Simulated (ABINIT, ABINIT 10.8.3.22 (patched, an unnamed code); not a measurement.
## Converging GW for AlN (F-43m) in ABINIT

What does each rung of G0W0 on AlN (F-43m) cost, and what does it buy?

Main program and level: ABINIT 10.8.3.22 (patched build); PBE and many-body steps on it, plane waves.

### 1. The starting structure

It takes space group F-43m (No. 216, cubic). Conventional cell: a = 4.368 Å, b = 4.368 Å, c = 4.368 Å, α = 90.00°, β = 90.00°, γ = 90.00°. Nearest to Al lie 4 N at 1.89 Å. N has 4 Al at 1.89 Å nearest. Farther neighbours and most contacts between anions are not listed.

As a file:

```cif
data_structure
_symmetry_space_group_name_H-M 'F-43m'
_symmetry_Int_Tables_number 216
_cell_length_a 4.3680
_cell_length_b 4.3680
_cell_length_c 4.3680
_cell_angle_alpha 90.000
_cell_angle_beta 90.000
_cell_angle_gamma 90.000
_cell_volume 83.34
loop_
_atom_site_label
_atom_site_type_symbol
_atom_site_symmetry_multiplicity
_atom_site_Wyckoff_symbol
_atom_site_fract_x
_atom_site_fract_y
_atom_site_fract_z
_atom_site_occupancy
Al1 Al 4 a 0.00000 0.00000 0.00000 1
N1 N 4 c 0.25000 0.25000 0.25000 1
```

The cell and positions are those that the Materials Project relaxed with its own functionals (PBE, PBE+U or r2SCAN), kept fixed. This is not the form that AlN usually takes at ambient conditions.

### 2. Empty states on the mesh, 6×6×6 mesh, 72 bands

This step: ABINIT 10.8.3.22 (patched build); DFT, PBE, plane waves, norm-conserving pseudopotentials.

The sums over transitions need many empty states on a uniform mesh; this step solves for them.

run.abi

```
acell 3*1.0 Angstrom
rprim 
  -0.000000000000 2.183993559600 2.183993559600
  2.183993559600 -0.000000000000 2.183993559600
  2.183993559600 2.183993559600 -0.000000000000
ntypat 2
znucl 13 7
natom 2
typat 1 2
xred 
  0.000000000000 0.000000000000 0.000000000000
  0.750000000000 0.750000000000 0.750000000000
pp_dirpath "pseudos"
pseudos "Al.upf, N.upf"
ecut 36
ngkpt 6 6 6
nshiftk 1
shiftk 0 0 0
kptopt 1
chksymbreak 0
iscf -2
irdden 1
istwfk *1
nband 72
nbdbuf 6
tolwfr 1e-09
nstep 60
prtvol 0
indata_prefix "in"
outdata_prefix "out"
tmpdata_prefix "tmp"
```

Run with:

```console
$ abinit run.abi > log
```

Numbers of over 12 decimals in the logs are rounded to 6 here.

The program printed:

```text
.Version 10.8.3.22 of ABINIT. v10.8.2 released Aug 2026.

 Symmetries : space group F-4 3 m (#216); Bravais cF (face-center cubic)
[... echo of the input left out ...]
== DATASET  1 ==================================================================
-   mpi_nproc: 1, omp_nthreads: -1 (-1 if OMP is not activated)

--- !DatasetInfo
iteration_state: {dtset: 1, }
dimensions: {natom: 2, nkpt: 16, mband: 72, nsppol: 1, nspinor: 1, nspden: 1, mpw: 1464, }
cutoff_energies: {ecut:  36.0, pawecutdg:  -1.0, }
[...]
3.32521    3.32521    4.00716    4.00716    4.00716    4.01306    4.14161    4.14161
   4.40198    4.40198    4.40198    4.50451    4.67969    4.68073    4.69915    4.69915
 prteigrs : prtvol=0 or 1, do not print more k-points.

== END DATASET(S) ==============================================================
================================================================================

 -outvars: echo values of variables after computation  --------
            nband          72
             nkpt          16
          spgroup         216
 [... the other variables as echoed above ...]

 Calculation completed.
```

The job ended after 38 s (1 MPI rank of Intel Xeon Platinum 8259CL at 2.50GHz (Skylake/Cascade Lake), shared host; peak memory 0.08 GiB).

Numbers from this step:

* gap: 3.325 eV
* k of the valence top: 0, 0, 0
* k of the conduction bottom: 0.5, 0.5, 0
* least direct gap: 4.192 eV
* k points computed: 16
* lowest point of the top converged band, above the valence top: 106.1802 eV

On this mesh the gap is 3.325 eV.

The density comes from a self-consistent run that is not shown.

### 3. Screening, 6×6×6 mesh, 12 bands, screening to 76.2 eV

The RPA dielectric matrix is built and inverted for each q.

This step: RPA screening on PBE, plane waves, norm-conserving pseudopotentials.

run.abi, as its differences from that of step 2:

```diff
@@ -20,10 +20,11 @@
 chksymbreak 0
-iscf -2
-irdden 1
 istwfk *1
-nband 72
-nbdbuf 6
-tolwfr 1e-09
-nstep 60
-prtvol 0
+occopt 1
+irdwfk 1
+optdriver 3
+nband 12
+ecuteps 2.8
+inclvkb 2
+awtr 1
+symchi 1
 indata_prefix "in"
```

Run with:

```console
$ abinit run.abi > log
```

The program printed:

```text
.Version 10.8.3.22 of ABINIT. v10.8.2 released Aug 2026.

 Symmetries : space group F-4 3 m (#216); Bravais cF (face-center cubic)
[... echo of the input left out ...]
== DATASET  1 ==================================================================
-   mpi_nproc: 1, omp_nthreads: -1 (-1 if OMP is not activated)

--- !DatasetInfo
iteration_state: {dtset: 1, }
dimensions: {natom: 2, nkpt: 16, mband: 12, nsppol: 1, nspinor: 1, nspden: 1, mpw: 1464, }
cutoff_energies: {ecut:  36.0, pawecutdg:  -1.0, }
electrons: {nelect:   8.00000000E+00, charge:   0.00000000E+00, occopt:   1.00000000E+00, tsmear:   1.00000000E-02, }

 SCREENING: Calculation of the susceptibility and dielectric matrices

 Based on a program developped by R.W. Godby, V. Olevano, G. Onida, and L. Reining.
 Incorporated in ABINIT by V. Olevano, G.-M. Rignanese, and M. Torrent.
.Using double precision arithmetic ; gwpc =  8

[... cell and pseudopotentials left out ...]
--------------------------------------------------------------------------------

 ==== K-mesh for the wavefunctions ====
 Number of points in the irreducible wedge :    16
[... list of points left out ...]
 Together with 24 symmetry operations and time-reversal symmetry
 yields   216 points in the full Brillouin Zone.

 ==== Q-mesh for the screening function ====
 Number of points in the irreducible wedge :    16
[... list of points left out ...]
 Together with 24 symmetry operations and time-reversal symmetry
 yields   216 points in the full Brillouin Zone.

 setmesh: FFT mesh size selected  =    20x   20x   20
          total number of points  =         8000

 vcoul_init : cutoff-mode = AUXILIARY_FUNCTION
 q-points for optical limit:   1
     1)      0.000010    0.000020    0.000030

- screening: taking advantage of time-reversal symmetry
- Maximum band index for partially occupied states nbvw = 4
- Remaining bands to be divided among processors   nbcw = 8
- Number of bands treated by each node ~8

 Number of electrons calculated from density =    8.0000; Expected =    8.0000
 average of density, n =  0.056900
 r_s =    1.6129
 omega_plasma =   23.0097 [eV]

 calculating chi0 at frequencies [eV] :
  1    0.000000E+00    0.000000E+00
  2    0.000000E+00    2.300966E+01

--------------------------------------------------------------------------------
  q-point number  1        q = ( 0.000000, 0.000000, 0.000000) [r.l.u.]
--------------------------------------------------------------------------------
[... chi0 elements left out ...]
 For q-point:  0.000010 0.000020 0.000030
  dielectric constant =   4.4296
  dielectric constant without local fields =   4.7351

  Average fulfillment of the sum rule on Im[epsilon] for q-point    1 :     19.59  [%]
[... wings left out ...]
  q-point number  2        q = ( 0.166667, 0.000000, 0.000000) [r.l.u.]
--------------------------------------------------------------------------------
[... chi0 elements left out ...]
  Average fulfillment of the sum rule on Im[epsilon] for q-point    2 :     64.81  [%]

 [... 14 further q-points ...]
```

It took 6.9 s on 1 MPI rank; peak memory 0.1 GiB.

This step gave:

| Quantity | Value |
| --- | --- |
| ε∞ with local fields, on this mesh, along the program's q direction | 4.430 |
| the same without local fields | 4.735 |
| plasma frequency | 23.01 eV |
| plane waves in the screening matrix | 27 |

Local fields lower ε∞ by 6 %.

### 4. 12 bands, 76.2 eV

The self-energy is evaluated for the states that the input lists, and the levels follow from it, in one-shot runs by the linearised quasiparticle equation.

This step: G0W0 on PBE, plane waves, norm-conserving pseudopotentials.

run.abi, as its differences from that of step 3:

```diff
@@ -23,8 +23,17 @@
 irdwfk 1
-optdriver 3
+optdriver 4
 nband 12
+gwcalctyp 0
+ecutsigx 36
+symsigma 1
+nkptgw 2
+kptgw 
+  0.0000000000 0.0000000000 0.0000000000
+  0.5000000000 0.5000000000 0.0000000000
+bdgw 
+  2 8
+  3 6
 ecuteps 2.8
-inclvkb 2
-awtr 1
-symchi 1
+irdscr 1
+ppmodel 1
 indata_prefix "in"
```

Run with:

```console
$ abinit run.abi > log
```

The program printed:

```text
.Version 10.8.3.22 of ABINIT. v10.8.2 released Aug 2026.

 Symmetries : space group F-4 3 m (#216); Bravais cF (face-center cubic)
[... echo of the input left out ...]
== DATASET  1 ==================================================================
-   mpi_nproc: 1, omp_nthreads: -1 (-1 if OMP is not activated)

--- !DatasetInfo
iteration_state: {dtset: 1, }
dimensions: {natom: 2, nkpt: 16, mband: 12, nsppol: 1, nspinor: 1, nspden: 1, mpw: 1464, }
cutoff_energies: {ecut:  36.0, pawecutdg:  -1.0, }
electrons: {nelect:   8.00000000E+00, charge:   0.00000000E+00, occopt:   1.00000000E+00, tsmear:   1.00000000E-02, }

 SIGMA: Calculation of the GW corrections

 Based on a program developped by R.W. Godby, V. Olevano, G. Onida, and L. Reining.
 Incorporated in ABINIT by V. Olevano, G.-M. Rignanese, and M. Torrent.
.Using double precision arithmetic ; gwpc =  8

[... cell and pseudopotentials left out ...]
--------------------------------------------------------------------------------

 ==== K-mesh for the wavefunctions ====
 Number of points in the irreducible wedge :    16
[... list of points left out ...]
 Together with 24 symmetry operations and time-reversal symmetry
 yields   216 points in the full Brillouin Zone.

 ==== Q-mesh for screening function ====
 Number of points in the irreducible wedge :    16
[... list of points left out ...]
 Together with 24 symmetry operations and time-reversal symmetry
 yields   216 points in the full Brillouin Zone.

 vcoul_init : cutoff-mode = AUXILIARY_FUNCTION
 q-points for optical limit:   1
     1)      0.000010    0.000020    0.000030
 setmesh: FFT mesh size selected  =    32x   32x   32
          total number of points  =        32768

 Number of electrons calculated from density =    8.0000; Expected =    8.0000
 average of density, n =  0.056900
 r_s =    1.6129
 omega_plasma =   23.0097 [eV]

 === KS Band Gaps ===
  >>>> For spin  1
   Minimum direct gap =   4.1921 [eV], located at k-point      :   0.0000  0.0000  0.0000
   Fundamental gap    =   3.3248 [eV], Top of valence bands at :   0.0000  0.0000  0.0000
                                       Bottom of conduction at :   0.5000  0.5000  0.0000
 SIGMA fundamental parameters:
 PLASMON POLE MODEL  1
 number of plane-waves for SigmaX                 1459
 number of plane-waves for SigmaC and W             27
 number of plane-waves for wavefunctions          1459
 number of bands                                    12
 number of independent spin polarizations            1
 number of spinorial components                      1
 number of k-points in IBZ                          16
 number of q-points in IBZ                          16
 number of symmetry operations                      24
 number of k-points in BZ                          216
 number of q-points in BZ                          216
 number of frequencies for dSigma/dE                 9
 frequency step for dSigma/dE [eV]                0.25
 number of omega for Sigma on real axis              0
 max omega for Sigma on real axis  [eV]           0.00
 zcut for avoiding poles [eV]                     0.10

 EPSILON^-1 parameters (SCR file):
 dimension of the eps^-1 matrix on file             27
 dimension of the eps^-1 matrix used                27
 number of plane-waves for wavefunctions          1459
 number of bands                                    12
 number of q-points in IBZ                          16
 number of frequencies                               2
 number of real frequencies                          1
 number of imag frequencies                          1

 matrix elements of self-energy operator (all in [eV])

 Perturbative Calculation

--- !SelfEnergy_ee
iteration_state: {dtset: 1, }
kpoint     : [   0.000,    0.000,    0.000, ]
spin       : 1
KS_gap     :    4.192
QP_gap     :    5.322
Delta_QP_KS:    1.130
data: !SigmaeeData |
     Band     E0 <VxcDFT>   SigX SigC(E0)      Z dSigC/dE  Sig(E)    E-E0       E
        2   5.159 -16.959 -20.996   4.097   0.797  -0.255 -16.911   0.048   5.207
        3   5.159 -16.959 -20.996   4.097   0.797  -0.255 -16.911   0.048   5.207
        4   5.159 -16.959 -20.996   4.097   0.797  -0.255 -16.911   0.048   5.207
        5   9.351 -12.531  -8.056  -3.054   0.829  -0.207 -11.353   1.178  10.529
        6  17.748  -9.892  -4.092  -3.753   0.832  -0.203  -8.189   1.702  19.450
        7  17.748  -9.892  -4.092  -3.753   0.832  -0.203  -8.189   1.702  19.450
        8  17.748  -9.892  -4.092  -3.753   0.832  -0.203  -8.189   1.702  19.450

--- !SelfEnergy_ee
iteration_state: {dtset: 1, }
kpoint     : [   0.500,    0.500,    0.000, ]
spin       : 1
KS_gap     :    5.100
QP_gap     :    6.477
Delta_QP_KS:    1.377
data: !SigmaeeData |
     Band     E0 <VxcDFT>   SigX SigC(E0)      Z dSigC/dE  Sig(E)    E-E0       E
        3   3.383 -15.432 -20.146   4.223   0.789  -0.267 -15.820  -0.388   2.995
        4   3.383 -15.432 -20.146   4.223   0.789  -0.267 -15.820  -0.388   2.995
        5   8.483  -9.206  -5.016  -3.015   0.842  -0.188  -8.217   0.988   9.472
        6  13.810  -9.461  -4.383  -3.289   0.848  -0.179  -7.943   1.518  15.328

== END DATASET(S) ==============================================================
================================================================================

 -outvars: echo values of variables after computation  --------
           etotal      0.0000000000E+00
            nband          12
             nkpt          16
          spgroup         216
 [... the other variables as echoed above ...]

 Calculation completed.
```

The job ended after 3.1 s (1 MPI rank; peak memory 0.13 GiB).

Numbers from this step:

| Property | Result |
| --- | --- |
| G0W0 gap on the points computed | 4.265 eV |
| starting gap on the mesh | 3.325 eV |
| k of the valence top | 0, 0, 0 |
| k of the conduction bottom | 0.5, 0.5, 0 |
| Z at the valence top | 0.797 |
| Z at the conduction bottom | 0.842 |
| least direct G0W0 gap on the computed points | 5.322 eV |

The gap on the mesh goes from 3.32 eV to 4.26 eV, a correction of +0.94 eV.

### 5. Screening, 6×6×6 mesh, 29 bands, screening to 141.5 eV

This step: RPA screening on PBE, plane waves, norm-conserving pseudopotentials.

run.abi, as its differences from that of step 4:

```diff
@@ -23,17 +23,8 @@
 irdwfk 1
-optdriver 4
-nband 12
-gwcalctyp 0
-ecutsigx 36
-symsigma 1
-nkptgw 2
-kptgw 
-  0.0000000000 0.0000000000 0.0000000000
-  0.5000000000 0.5000000000 0.0000000000
-bdgw 
-  2 8
-  3 6
-ecuteps 2.8
-irdscr 1
-ppmodel 1
+optdriver 3
+nband 29
+ecuteps 5.2
+inclvkb 2
+awtr 1
+symchi 1
 indata_prefix "in"
```

Run with:

```console
$ abinit run.abi > log
```

The program printed:

```text
.Version 10.8.3.22 of ABINIT. v10.8.2 released Aug 2026.

 Symmetries : space group F-4 3 m (#216); Bravais cF (face-center cubic)
[... echo of the input left out ...]
== DATASET  1 ==================================================================
-   mpi_nproc: 1, omp_nthreads: -1 (-1 if OMP is not activated)

--- !DatasetInfo
iteration_state: {dtset: 1, }
dimensions: {natom: 2, nkpt: 16, mband: 29, nsppol: 1, nspinor: 1, nspden: 1, mpw: 1464, }
cutoff_energies: {ecut:  36.0, pawecutdg:  -1.0, }
electrons: {nelect:   8.00000000E+00, charge:   0.00000000E+00, occopt:   1.00000000E+00, tsmear:   1.00000000E-02, }

 SCREENING: Calculation of the susceptibility and dielectric matrices

 Based on a program developped by R.W. Godby, V. Olevano, G. Onida, and L. Reining.
 Incorporated in ABINIT by V. Olevano, G.-M. Rignanese, and M. Torrent.
.Using double precision arithmetic ; gwpc =  8

[... cell and pseudopotentials left out ...]
--------------------------------------------------------------------------------

 ==== K-mesh for the wavefunctions ====
 Number of points in the irreducible wedge :    16
[... list of points left out ...]
 Together with 24 symmetry operations and time-reversal symmetry
 yields   216 points in the full Brillouin Zone.

 ==== Q-mesh for the screening function ====
 Number of points in the irreducible wedge :    16
[... list of points left out ...]
 Together with 24 symmetry operations and time-reversal symmetry
 yields   216 points in the full Brillouin Zone.

 setmesh: FFT mesh size selected  =    24x   24x   24
          total number of points  =        13824

 vcoul_init : cutoff-mode = AUXILIARY_FUNCTION
 q-points for optical limit:   1
     1)      0.000010    0.000020    0.000030

- screening: taking advantage of time-reversal symmetry
- Maximum band index for partially occupied states nbvw = 4
- Remaining bands to be divided among processors   nbcw = 25
- Number of bands treated by each node ~25

 Number of electrons calculated from density =    8.0000; Expected =    8.0000
 average of density, n =  0.056900
 r_s =    1.6129
 omega_plasma =   23.0097 [eV]

 calculating chi0 at frequencies [eV] :
  1    0.000000E+00    0.000000E+00
  2    0.000000E+00    2.300966E+01

--------------------------------------------------------------------------------
  q-point number  1        q = ( 0.000000, 0.000000, 0.000000) [r.l.u.]
--------------------------------------------------------------------------------
[... chi0 elements left out ...]
 For q-point:  0.000010 0.000020 0.000030
  dielectric constant =   4.3687
  dielectric constant without local fields =   4.7931

  Average fulfillment of the sum rule on Im[epsilon] for q-point    1 :     55.30  [%]
[... wings left out ...]
  q-point number  2        q = ( 0.166667, 0.000000, 0.000000) [r.l.u.]
--------------------------------------------------------------------------------
[... chi0 elements left out ...]
  Average fulfillment of the sum rule on Im[epsilon] for q-point    2 :     82.16  [%]

 [... 14 further q-points ...]
```

Run time: 31 s. Hardware: 1 MPI rank; peak memory 0.18 GiB.

This step gave:

```yaml
eps_infinity_with_local_fields_on_this_mesh_along_the_program_s_q_direction: 4.369
the_same_without_local_fields: 4.793
plasma_frequency: 23.01 eV
plane_waves_in_the_screening_matrix: 65
```

[end of part 1 of 2]

[Paths, hosts, dates, memory and timing lines, banners, echoed tables and standing remarks are left out of the program output.]

[Logs are printed without paths, hosts, clocks, repeated set-up lines and the standing remarks that a program may print on its own settings, such as how far it seeks lower states.]

[Runs of the session that timed out or met a known fault of the program may be left out.]

[Hosts, paths, dates, database ids (printed as entryN), source tags and the programs' standing remarks are cut or masked in the printed files.]

[G0W0 gaps are taken among the corrected bands and points alone; a level outside them can change the order at an edge.]

[Where the unnamed code stands beside ABINIT at settings called matched, ABINIT's density can come from a denser mesh and the files from another edition; pairs whose starting gaps differed by over 0.03 eV were left out, so agreement reads better than it is.]
